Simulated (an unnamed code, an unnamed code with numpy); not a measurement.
# Si: band edges, effective masses and transport, part 2 of 2

Aim: where do the bands of Si have their extrema, how heavy are electrons and holes, and what Seebeck coefficient follows?

unnamed code; DFT r2SCAN, scalar-relativistic, plane waves, PAW; PAW set soft_1.

So far, gap on the ground-state mesh (eV): step 2 (a first look on a coarse mesh) 0.905; step 3 (relaxing cell and atoms, k-mesh 8×8×8, smearing width 0.02 eV) 0.812. The relaxed cell has a = 5.444 Å (conventional setting).

### Step 6. Search between mesh points

An extremum need not lie on a mesh point. Small steps around each candidate give slope and curvature, and a Newton step moves towards the true extremum.

input.yaml reads:

```yaml
crystal:
  lattice:
    - [0.0, 2.7220403319, 2.7220403319]
    - [2.7220403319, 0.0, 2.7220403319]
    - [2.7220403319, 2.7220403319, 0.0]
  atoms:
    - { symbol: Si, position: [0.0, 0.0, 0.0] }
    - { symbol: Si, position: [0.25, 0.25, 0.25] }
kpoints:
  mp_grid: { grid: [8, 8, 8] }
hamiltonian:
  xc: r2scan
  pseudopotentials: { kind: paw, paw: { folder: soft_1 } }
scf:
  occupations: { method: gaussian, width: 0.01 }
  n_extra_bands: 8
output:
  eigenvalues: true
  eigenstates:
    kpoints:
      - [0.0, 0.444444444, 0.444444444]
      - [0.0, 0.468500706, 0.468500706]
      - [0.024056261, 0.444444444, 0.468500706]
      - [0.024056261, 0.468500706, 0.444444444]
      - [0.017010345, 0.46145479, 0.478465135]
      - [-0.017010345, 0.46145479, 0.444444444]
      - [0.017010345, 0.478465135, 0.46145479]
      - [-0.017010345, 0.444444444, 0.46145479]
      - [0.034020691, 0.46145479, 0.46145479]
      - [0.0, 0.427434099, 0.46145479]
      - [0.0, 0.420388183, 0.420388183]
      - [-0.024056261, 0.444444444, 0.420388183]
      - [-0.024056261, 0.420388183, 0.444444444]
      - [-0.017010345, 0.427434099, 0.410423754]
      - [0.017010345, 0.427434099, 0.444444444]
      - [-0.017010345, 0.410423754, 0.427434099]
      - [0.017010345, 0.444444444, 0.427434099]
      - [-0.034020691, 0.427434099, 0.427434099]
      - [0.0, 0.46145479, 0.427434099]
checkpoint:
  read: start.run
  write: ck
  compress: false
  write_wavefunctions: false
  write_every: 100000
```

Started as:

```
> dft run input.yaml --threads 4 --pin off --max-ram 9216MiB --backend cpu --events-out ev --progress --plain --runs-dir out
```

Numbers of over 12 decimals in the logs are rounded to 6 here.

What it wrote:

```text
[...]
Crystal: 2 atoms, lattice volume = 40.338 Å³
Basis set: ecut = 500 eV, 965 PW (Γ), exchange–correlation on 120×120×120 points (64 copies of the dense FFT grid, shifted against one another)
Bands: 12, of which v1, the nominal top of the filled ones, is band 4 counted from 1 (3 counted from 0)
Symmetry: 48 space group operations
[...]
k-points: 29 of 512
[...]
SCF iter   2: F=-1278.129606 eV  HF=-1278.129606 eV  |F-HF|=1.36e-12  |Δ(HF+E_count)|=   5.42e-9  Δρ=8.51e-8  dr2=1.76e-12  dr2_τ=8.43e-14  ethr=1.00e-12  ⟨swp⟩=5.2  Hψ=1422  notcnv=0
SCF 1 converged in 2 iterations: F = -1278.129606 eV  dr2 = 1.76e-12
[...]
SCF converged after 2 iterations
Free energy (F): -1278.129606 eV
[...]
Internal energy: -1278.129606 eV  (E = F + TS)
E sigma→0 (E₀):  -1278.129606 eV
Fermi energy:    6.475123 eV
[...]
--- Band table (eV; the first three rows and the last of 29) ---
  k-point 0: bands = [-6.4183, 6.0692, 6.0692, 6.0692, 8.8070, 8.8070, 8.8070, 9.9559, ... 4 higher]
  k-point 1: bands = [-6.2047, 4.4307, 5.7644, 5.7644, 8.8372, 9.2547, 9.2547, 11.2714, ... 4 higher]
  k-point 2: bands = [-5.5819, 2.0035, 5.2655, 5.2655, 8.3992, 9.8064, 9.8064, 13.5538, ... 4 higher]
  k-point 28: bands = [-1.9073, -1.9073, 2.0645, 2.0645, 10.6588, 10.6588, 11.4552, 11.4552, ... 4 higher]
```

It took 1.8 s on 4 threads of AMD EPYC (Zen 3), shared host; peak memory 0.38 GiB.

### Step 7. Search between mesh points

input.yaml, the sections that differ from step 6:

```yaml
output:
  eigenvalues: true
  eigenstates:
    kpoints:
      - [0.0, 0.421773638, 0.421773638]
      - [0.0, 0.429792392, 0.429792392]
      - [0.008018754, 0.421773638, 0.429792392]
      - [0.008018754, 0.429792392, 0.421773638]
      - [0.005670115, 0.427443753, 0.433113869]
      - [-0.005670115, 0.427443753, 0.421773638]
      - [0.005670115, 0.433113869, 0.427443753]
      - [-0.005670115, 0.421773638, 0.427443753]
      - [0.01134023, 0.427443753, 0.427443753]
      - [0.0, 0.416103523, 0.427443753]
      - [0.0, 0.413754885, 0.413754885]
      - [-0.008018754, 0.421773638, 0.413754885]
      - [-0.008018754, 0.413754885, 0.421773638]
      - [-0.005670115, 0.416103523, 0.410433408]
      - [0.005670115, 0.416103523, 0.421773638]
      - [-0.005670115, 0.410433408, 0.416103523]
      - [0.005670115, 0.421773638, 0.416103523]
      - [-0.01134023, 0.416103523, 0.416103523]
      - [0.0, 0.427443753, 0.416103523]
# crystal, kpoints, hamiltonian, scf, checkpoint: as in step 6
```

What it wrote:

```text
[...]
Crystal: 2 atoms, lattice volume = 40.338 Å³
Basis set: ecut = 500 eV, 965 PW (Γ), exchange–correlation on 120×120×120 points (64 copies of the dense FFT grid, shifted against one another)
Bands: 12, of which v1, the nominal top of the filled ones, is band 4 counted from 1 (3 counted from 0)
Symmetry: 48 space group operations
[...]
k-points: 29 of 512
[...]
Fermi energy:    6.475123 eV
[...]
--- Band table (eV; the first three rows and the last of 29) ---
  k-point 0: bands = [-6.4183, 6.0692, 6.0692, 6.0692, 8.8070, 8.8070, 8.8070, 9.9559, ... 4 higher]
  k-point 1: bands = [-6.2047, 4.4307, 5.7644, 5.7644, 8.8372, 9.2547, 9.2547, 11.2714, ... 4 higher]
  k-point 2: bands = [-5.5819, 2.0035, 5.2655, 5.2655, 8.3992, 9.8064, 9.8064, 13.5538, ... 4 higher]
  k-point 28: bands = [-1.9073, -1.9073, 2.0645, 2.0645, 10.6588, 10.6588, 11.4552, 11.4552, ... 4 higher]
[key lines of the parts left out:]
SCF converged after 2 iterations
Free energy (F): -1278.129606 eV
```

It took 1.6 s on 4 threads; peak memory 0.38 GiB; 4.3 s of CPU time.

### Step 8. Effective masses

Central differences along 13 directions give the curvature at each extremum. Two step lengths are used, which the caption names.

input.yaml, the sections that differ from step 7:

```yaml
output:
  eigenvalues: true
  eigenstates:
    kpoints:
      - [0.0, 0.418736482, 0.418736482]
      - [0.0, 0.422202291, 0.422202291]
      - [0.003465809, 0.418736482, 0.422202291]
      - [0.003465809, 0.422202291, 0.418736482]
      - [0.002450697, 0.421187179, 0.423637877]
      - [-0.002450697, 0.421187179, 0.418736482]
      - [0.002450697, 0.423637877, 0.421187179]
      - [-0.002450697, 0.418736482, 0.421187179]
      [... 98 more points cut here ...]
# crystal, kpoints, hamiltonian, scf, checkpoint: as in step 7
```

What it wrote:

```text
[...]
Crystal: 2 atoms, lattice volume = 40.338 Å³
Basis set: ecut = 500 eV, 965 PW (Γ), exchange–correlation on 120×120×120 points (64 copies of the dense FFT grid, shifted against one another)
Bands: 12, of which v1, the nominal top of the filled ones, is band 4 counted from 1 (3 counted from 0)
Symmetry: 48 space group operations
[...]
k-points: 29 of 512
[...]
SCF iter   2: F=-1278.129606 eV  HF=-1278.129606 eV  |F-HF|=1.36e-12  |Δ(HF+E_count)|=   5.42e-9  Δρ=8.51e-8  dr2=1.76e-12  dr2_τ=8.43e-14  ethr=1.00e-12  ⟨swp⟩=5.2  Hψ=1422  notcnv=0
SCF 1 converged in 2 iterations: F = -1278.129606 eV  dr2 = 1.76e-12
[...]
SCF converged after 2 iterations
Free energy (F): -1278.129606 eV
[...]
Internal energy: -1278.129606 eV  (E = F + TS)
E sigma→0 (E₀):  -1278.129606 eV
Fermi energy:    6.475123 eV
[...]
--- Band table (eV; the first three rows and the last of 29) ---
  k-point 0: bands = [-6.4183, 6.0692, 6.0692, 6.0692, 8.8070, 8.8070, 8.8070, 9.9559, ... 4 higher]
  k-point 1: bands = [-6.2047, 4.4307, 5.7644, 5.7644, 8.8372, 9.2547, 9.2547, 11.2714, ... 4 higher]
  k-point 2: bands = [-5.5819, 2.0035, 5.2655, 5.2655, 8.3992, 9.8064, 9.8064, 13.5538, ... 4 higher]
  k-point 28: bands = [-1.9073, -1.9073, 2.0645, 2.0645, 10.6588, 10.6588, 11.4552, 11.4552, ... 4 higher]
```

The job ended after 2.5 s (4 threads; peak memory 0.37 GiB; 7.6 s of CPU time).

This step gave:

```
gap                             : 0.7713 eV
least direct gap at the extrema : 2.738 eV
```

Principal masses from central differences at 0.008 and 0.03 1/Å; none where several bands meet, where no mass tensor could be fitted or where the gap at the point is too small for a parabola. Band extrema:

```csv
band,point,k1,k2,k3,valleys in the zone,degeneracy,E - E_VBM (eV),direct gap there (eV),m1 (m_e),m2 (m_e),m3 (m_e),DOS mass of one valley (m_e),conductivity mass (m_e),non-parabolicity (1/eV)
conduction,Γ-X 0.84,0,0.4187,0.4187,6,1,0.7713,3.663,0.191,0.191,0.934,0.324,0.26,-
valence,Γ,0,0,0,1,3,0,2.738,-,-,-,-,-,-
```

Cartesian directions of the cell. Directional masses, by row:

```csv
band,point,branch from the edge,offset from the edge (eV),m along 100 (m_e),m along 010 (m_e),m along 001 (m_e),m along 110 (m_e),m along 101 (m_e),m along 011 (m_e),m along 111 (m_e)
conduction,Γ-X 0.84,1,0,0.934,0.191,0.191,0.317,0.317,0.191,0.26
valence,Γ,1,0,0.252,0.252,0.252,2.45,2.45,2.45,0.63
valence,Γ,2,0,0.252,0.252,0.252,0.252,0.252,0.252,0.63
valence,Γ,3,0,0.172,0.172,0.172,0.107,0.107,0.107,0.0947
```

Band alignment, in eV, zero at the valence-band maximum:

```csv
,energy (eV)
conduction Γ-X 0.84,0.77
valence Γ,0.00
valence Γ,0.00
valence Γ,0.00
```

The refined gap is 0.771 eV, 41 meV under the value on the ground-state mesh, which misses an extremum. The valence top is threefold here, which spin–orbit coupling would split.

### Step 9. Boltzmann transport at constant relaxation time

Boltzmann transport with one relaxation time: doping only moves the chemical potential, and τ drops out of the Seebeck and Hall coefficients.

This step: DFT r2SCAN, scalar-relativistic, plane waves, PAW; PAW set soft_1 (unnamed code with numpy post-processing).

Numbers from this step:

* hole density-of-states mass at 300 K: 0.903 m_e, all valleys
* electron density-of-states mass at 300 K: 1.07 m_e, all valleys; rough where light
* gap used: 0.7713 eV

Rigid bands, constant relaxation time; rows that the mesh does not resolve are left out; x, y and z agree. Transport, by row, the first 40 of 48 rows:

```csv
T (K),"doping (cm^-3, + holes)",mu - E_VBM (eV),S x (uV/K),sigma/tau x (1/(Ω m s)),kappa_e/tau x (W/(m K s)),S² sigma/tau x (W/(m K² s)),"R_H, B along z (cm³/C)",Lorenz number (1e-8 V²/K²),conductivity mass (m_e),minority/majority carriers,mean S with tau ~ 1/DOS (uV/K)
300,-1.00e21,1.041,-46.1,8.15e19,5.77e14,1.73e11,-0.00397,2.36,0.346,7.00e-20,-30
300,-3.00e20,0.9071,-78.7,2.70e19,1.90e14,1.67e11,-0.016,2.34,0.313,4.10e-17,-34.7
300,-1.00e20,0.8325,-132.9,9.67e18,6.07e13,1.71e11,-0.0527,2.09,0.292,2.20e-15,-91.3
300,-3.00e19,0.782,-220.7,2.98e18,1.70e13,1.45e11,-0.179,1.91,0.284,5.20e-14,-178.8
300,-1.00e19,0.7478,-310.9,9.99e17,5.52e12,9.66e10,-0.539,1.84,0.282,5.90e-13,-267.7
300,-3.00e18,0.7146,-413.1,3.00e17,1.64e12,5.13e10,-1.8,1.82,0.281,7.10e-12,-369.2
300,-1.00e18,0.6857,-507.4,1.00e17,5.44e11,2.58e10,-5.4,1.81,0.281,6.50e-11,-463.2
300,-1.00e17,0.6259,-705.6,1.00e16,5.43e10,4.99e9,-54,1.81,0.281,6.60e-9,-661.3
300,1.00e17,0.1388,715.1,9.36e15,6.06e10,4.79e9,62.2,2.16,0.301,6.60e-9,622.9
300,1.00e18,0.0789,517.1,9.38e16,6.05e11,2.51e10,6.21,2.15,0.3,6.50e-11,425.1
300,3.00e18,0.0498,423.5,2.82e17,1.82e12,5.06e10,2.06,2.14,0.299,7.00e-12,331.7
300,1.00e19,0.0161,323.1,9.52e17,6.02e12,9.94e10,0.609,2.11,0.296,5.70e-13,232.9
300,3.00e19,-0.0187,236.8,2.92e18,1.77e13,1.64e11,0.197,2.02,0.29,4.90e-14,154.4
300,1.00e20,-0.0669,149.1,9.88e18,5.58e13,2.19e11,0.0551,1.88,0.285,2.30e-15,102.7
300,3.00e20,-0.1371,73.6,2.85e19,1.76e14,1.54e11,0.0169,2.06,0.297,5.10e-17,58.1
300,1.00e21,-0.3028,32.5,8.04e19,5.86e14,8.51e10,0.00464,2.43,0.351,2.50e-20,14.4
600,-1.00e21,1.032,-86.7,8.11e19,1.10e15,6.10e11,-0.00397,2.25,0.347,1.60e-10,-53.5
600,-3.00e20,0.8851,-146.8,2.62e19,3.43e14,5.63e11,-0.0153,2.19,0.323,9.30e-9,-88.5
600,-1.00e20,0.7966,-220.6,9.10e18,1.14e14,4.43e11,-0.049,2.08,0.31,1.60e-7,-159.9
600,-3.00e19,0.7218,-316.2,2.78e18,3.37e13,2.78e11,-0.167,2.02,0.304,2.20e-6,-255.8
600,-1.00e19,0.6613,-408.5,9.32e17,1.12e13,1.55e11,-0.505,2,0.303,2.10e-5,-348.2
600,-3.00e18,0.5977,-511,2.80e17,3.46e12,7.31e10,-1.68,2.06,0.302,2.40e-4,-450.7
600,-1.00e18,0.5406,-601.9,9.38e16,1.49e12,3.40e10,-5.02,2.65,0.301,0.0022,-541.6
600,-1.00e17,0.4301,-551.6,1.28e16,2.90e12,3.90e9,-26.3,37.7,-,0.16,-493.1
600,1.00e17,0.3343,556.4,1.29e16,2.86e12,4.00e9,29.6,36.9,-,0.16,524
600,1.00e18,0.2238,602.5,9.48e16,1.33e12,3.44e10,5.41,2.34,0.298,0.0022,540.3
600,3.00e18,0.1667,511.5,2.83e17,2.99e12,7.41e10,1.82,1.76,0.298,2.40e-4,449.3
600,1.00e19,0.1031,408.6,9.44e17,9.60e12,1.58e11,0.543,1.7,0.299,2.10e-5,348
600,3.00e19,0.0426,315.3,2.83e18,2.88e13,2.81e11,0.18,1.69,0.299,2.20e-6,259
600,1.00e20,-0.0319,215.4,9.37e18,9.72e13,4.35e11,0.0525,1.73,0.301,1.60e-7,170.9
600,3.00e20,-0.1225,130.4,2.71e19,3.09e14,4.61e11,0.0167,1.9,0.312,9.00e-9,99
600,1.00e21,-0.2946,65.4,7.98e19,1.09e15,3.42e11,0.00469,2.28,0.353,9.70e-11,35.1
900,-1.00e21,1.015,-121.8,8.06e19,1.57e15,1.20e12,-0.00391,2.16,0.35,3.20e-7,-79
900,-3.00e20,0.8503,-197.4,2.54e19,4.80e14,9.90e11,-0.0145,2.1,0.333,8.90e-6,-135.5
900,-1.00e20,0.7409,-280,8.69e18,1.62e14,6.82e11,-0.0457,2.07,0.324,1.10e-4,-213.6
900,-3.00e19,0.6385,-377.3,2.64e18,5.40e13,3.76e11,-0.154,2.27,0.32,0.0014,-309.7
900,-1.00e19,0.5515,-455.1,9.04e17,3.36e13,1.87e11,-0.445,4.13,0.316,0.012,-386.9
900,-3.00e18,0.4655,-431,3.33e17,5.30e13,6.18e10,-0.971,17.7,-,0.11,-362.1
900,-1.00e18,0.4138,-227.9,2.20e17,7.49e13,1.15e10,-0.666,37.7,-,0.43,-167
900,-1.00e17,0.3841,-26.2,2.03e17,8.07e13,1.39e8,0.0594,44.2,-,0.92,17.5
```

Mean of the diagonal. Seebeck coefficient against p-type doping:

```csv
p-type doping (cm^-3),300 K (μV/K),600 K (μV/K),900 K (μV/K)
1.0e17,715,556,23.5
1.0e18,517,602,223
3.0e18,424,512,420
1.0e19,323,409,439
3.0e19,237,315,360
1.0e20,149,215,261
3.0e20,73.6,130,173
1.0e21,32.5,65.4,96
```

Table of density of states by energy, zero at the valence-band maximum; read off at these points:

```csv
energy (eV),density of states (states/eV/cell)
-1.50,1.12
-1.46,1.15
-1.40,1.08
-1.30,1.13
-1.20,0.811
-1.10,0.732
-1.00,0.606
-0.90,0.526
-0.80,0.458
-0.70,0.359
-0.60,0.345
-0.50,0.321
-0.40,0.264
-0.30,0.216
-0.20,0.164
-0.10,0.145
0.00,0.008
0.10,0
0.20,0
0.30,0
0.40,0
0.50,0
0.60,0
0.70,0
0.80,0.056
0.90,0.125
1.00,0.27
1.10,0.312
1.20,0.350
1.30,0.458
1.40,0.458
1.50,0.503
1.60,0.584
1.70,0.609
1.80,0.678
1.90,0.802
2.00,0.917
2.10,0.963
2.20,1.02
2.22,1.14
```

The hot, lightly doped rows show conduction by both carriers. Its onset is set by the gap, which a semilocal level does not get right.

Settings: bands on 18×18×18 points, 1247 star functions (5 a point), sums on 108×108×108; no shift of the gap.

The thermal density-of-states mass of electrons, 1.1 mₑ, agrees with 1.1 mₑ from the curvature and the valley count.

### Step 10. What came out

| Quantity | Value |
| --- | --- |
| gap | 0.771 eV, indirect |
| valence-band maximum | Γ |
| conduction-band minimum | Γ–X at 0.84 |
| electron masses (mₑ) | 0.191, 0.191, 0.934 |
| electron valleys | 6 |
| hole masses along [100], from the top branch down (mₑ) | 0.252, 0.252, 0.172 |
| hole masses along [111], from the top branch down (mₑ) | 0.63, 0.63, 0.0947 |
| Seebeck coefficient at 300 K, n-type 1e19 cm⁻³ (x, y, z) | -311, -311, -311 µV/K |
| Seebeck coefficient at 300 K, p-type 1e19 cm⁻³ (x, y, z) | 323, 323, 323 µV/K |

What this shows: Si has an indirect gap of 0.77 eV at this level, from Γ to Γ–X at 0.84, with conductivity masses of 0.26 mₑ (from the curvature) for electrons and 0.3 mₑ (thermal average) for holes. The conduction valley is strongly anisotropic: its heaviest mass is 4.9 times its lightest. The valence top is 3-fold degenerate, so holes have several branches whose masses depend on direction. At 1e20 cm⁻³ and 300 K the power factor over τ is larger for holes, by a factor of 1.3; equal relaxation times are assumed, which favours heavy bands. At low doping and high temperature, carriers excited across this gap cut the Seebeck coefficient and raise the Lorenz number. Between 1e17 and 1e18 cm⁻³ the Seebeck coefficient of holes falls by 198 µV/K, the (k/e) ln 10 = 198 µV/K a decade of a non-degenerate gas. At 300 K and 1e18 cm⁻³ the holes give a Lorenz number of 2.15e-8 V²/K², against 1.86e-8 for one parabolic band: non-parabolic or further bands raise it, and so does an edge that the interpolation resolves poorly, so the value is rough. Semilocal functionals usually give gaps that are too small, and light masses that are too light along with them. Without spin–orbit coupling the valence top is threefold; the coupling would split off one band and change the heavy-hole masses. The PAW files were made for PBE, whichever functional acts on the valence electrons.

Calculation against experiment:

```
                 quantity  measured           r2SCAN
band gap (least gap) (eV)      1.12  0.77 (-0.35 eV)
```

Measured values from pmc:6179974 (2018).

Verdict: The band gap is off by -0.35 eV: fair agreement. Local and semilocal functionals usually give gaps below the measured ones. An optical gap can lie under the band gap by the exciton's binding. Zero-point and thermal motion shift the measured gap.

[Launcher and loader lines and one remark on files are left out of these logs.]

[Logs are printed without paths, hosts, clocks, repeated set-up lines and the standing remarks that a program may print on its own settings, such as how far it seeks lower states.]

[Hosts, paths, dates, database ids (printed as entryN), source tags and the programs' standing remarks are cut or masked in the printed files.]
